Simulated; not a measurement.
## Magnetic state of FeB from several starts: cost of one run

PBE; plane-wave spin-polarised DFT, collinear, default PAW files, self-consistent single point. The cell holds 8 atoms.

This order needs a doubled cell of 8 atoms.

input.yaml reads:

```yaml
crystal:
  lattice:
    - [1.45245122, -3.79189529, 0.0]
    - [2.90490244, 7.58379058, 0.0]
    - [1.45245122, 3.79189529, 2.92077102]
  atoms:
    - { symbol: Fe, position: [0.85423014, 0.69788493, 0.75], spin: 2.8 }
    - { symbol: Fe, position: [0.85423014, 0.19788493, 0.75], spin: -2.8 }
    - { symbol: Fe, position: [0.14576986, 0.30211507, 0.25], spin: 2.8 }
    - { symbol: Fe, position: [0.14576986, 0.80211507, 0.25], spin: -2.8 }
    - { symbol: B, position: [0.56660974, 0.84169513, 0.75] }
    - { symbol: B, position: [0.56660974, 0.34169513, 0.75] }
    - { symbol: B, position: [0.43339026, 0.15830487, 0.25] }
    - { symbol: B, position: [0.43339026, 0.65830487, 0.25] }
magnetization:
  spin_polarized: true
kpoints:
  mp_grid: { grid: [12, 6, 12] }
hamiltonian:
  xc: pbe
scf:
  occupations: { method: fermi_dirac, width: 0.05 }
  lower_state_search: "off"
checkpoint:
  write: ground.run
  compress: false
  write_wavefunctions: false
  write_every: 100000
```

Launch:

```sh
> dft run input.yaml --threads 2 --pin off --max-ram 5120MiB --backend cpu --events-out ev --progress --plain --runs-dir out
```

The cutoff in use is 420 eV. For reference, a run of the same kind (8 atoms, 242 k-points, 53 bands, 1,255 plane waves and two spins; 20 SCF cycles) took 47 s and 1.1 GiB on the same hardware.

Q: Estimate wall time and peak memory on 2 threads of Intel Xeon Platinum 8259CL at 2.50GHz (Skylake/Cascade Lake), shared host.

A cutoff of 420 eV is a sphere of radius 10.5 Å⁻¹, so a cell of 64 Å³ holds about V·G³/6π² = 1,258 plane waves. Symmetry cuts the 12×6×12 mesh from 864 to 436 points. The run has 436 k-points, 53 bands, 1,265 plane waves and two spins. Taking the work of a cycle as k-points × spins × bands × plane waves, that is 1.8 times the reference, or 85 s at the reference's 20 cycles. The run needed as many. One copy of the wavefunctions takes 0.87 GiB at 16 bytes a coefficient, against 0.48 GiB in the reference; grids, projectors and work arrays come on top. Measured: about 1.7 min, with a peak of 1.7 GiB. The estimate holds within 25 %.

[Logs and program files are shortened in this print: banners, set-up blocks, solver, clock and traceback lines can be left out without a mark of their own.]

[Logs are printed without paths, hosts, clocks, repeated set-up lines and the standing remarks that a program may print on its own settings, such as how far it seeks lower states.]

[Hosts, paths, dates, database ids (printed as entryN), source tags and the programs' standing remarks are cut or masked in the printed files.]

[Where a cell is said to come from a database of computed structures, the database is the Materials Project.]
